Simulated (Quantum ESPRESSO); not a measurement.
# Calculated records

## SiC (Moissanite): optical spectrum from first principles

It takes space group P6_3mc (No. 186, hexagonal). The conventional cell has a = 3.076 Å, b = 3.076 Å, c = 5.048 Å, α = 90.00°, β = 90.00°, γ = 120.00°. Nearest to Si lie 4 C at 1.87 to 1.94 Å. Nearest to C lie 4 Si at 1.87 to 1.94 Å. Farther neighbours are not listed.

```xyz
4
Lattice="3.0760 0.0000 0.0000 -1.5380 2.6639 0.0000 0.0000 0.0000 5.0480" Properties=species:S:1:pos:R:3 pbc="T T T"
Si    1.5380    0.8880    2.5240
Si    0.0000    1.7759    0.0000
C     1.5380    0.8880    4.4675
C     0.0000    1.7759    1.9435
```

```
method                                                                                                             : DFT, PBE, plane waves with norm-conserving potentials (PseudoDojo), scalar-relativistic, independent-particle optical response without local fields and without the non-local commutator (and 2 further levels or steps)
program                                                                                                            : Quantum ESPRESSO 7.5
settings of one run                                                                                                : response mesh 12×12×6, line width 0.2 eV, cutoff 70 Ry
cost                                                                                                               : 4 runs, 6.3 min in all on 4 MPI ranks of Arm Neoverse N1, shared host (the runs of this entry)
notes                                                                                                              : Excitons and phonon-assisted transitions are missing, and so are local fields; PBE gaps are as a rule too small, which pulls the onset down and ε∞ up. epsilon.x leaves out the commutator of the non-local potential, so its intensities are off, as a rule too high.
electronic dielectric constant ε∞, mean over x, y and z (by symmetry where fewer were run) (independent particles) : 8.54
main peak of Im epsilon, first axis                                                                                : 6.26 eV
```

At this level (PBE, independent particles) SiC has a mean ε∞ = 8.54 and n = 2.90 at 1550 nm (E ∥ x), and Im ε peaks at 6.3 eV (E ∥ x). Distinct maxima of Im ε, read by a parabola through the highest points, lie at 6.26 eV (25), 6.81 eV (21), 7.34 eV (22) and 8.04 eV (16) for E ∥ x or y.

[Machine, clock, banner and «Message from routine» lines are left out of the logs.]

[Logs are printed without paths, hosts, clocks, repeated set-up lines and the standing remarks that a program may print on its own settings, such as how far it seeks lower states.]

[Hosts, paths, dates, database ids (printed as entryN), source tags and the programs' standing remarks are cut or masked in the printed files.]
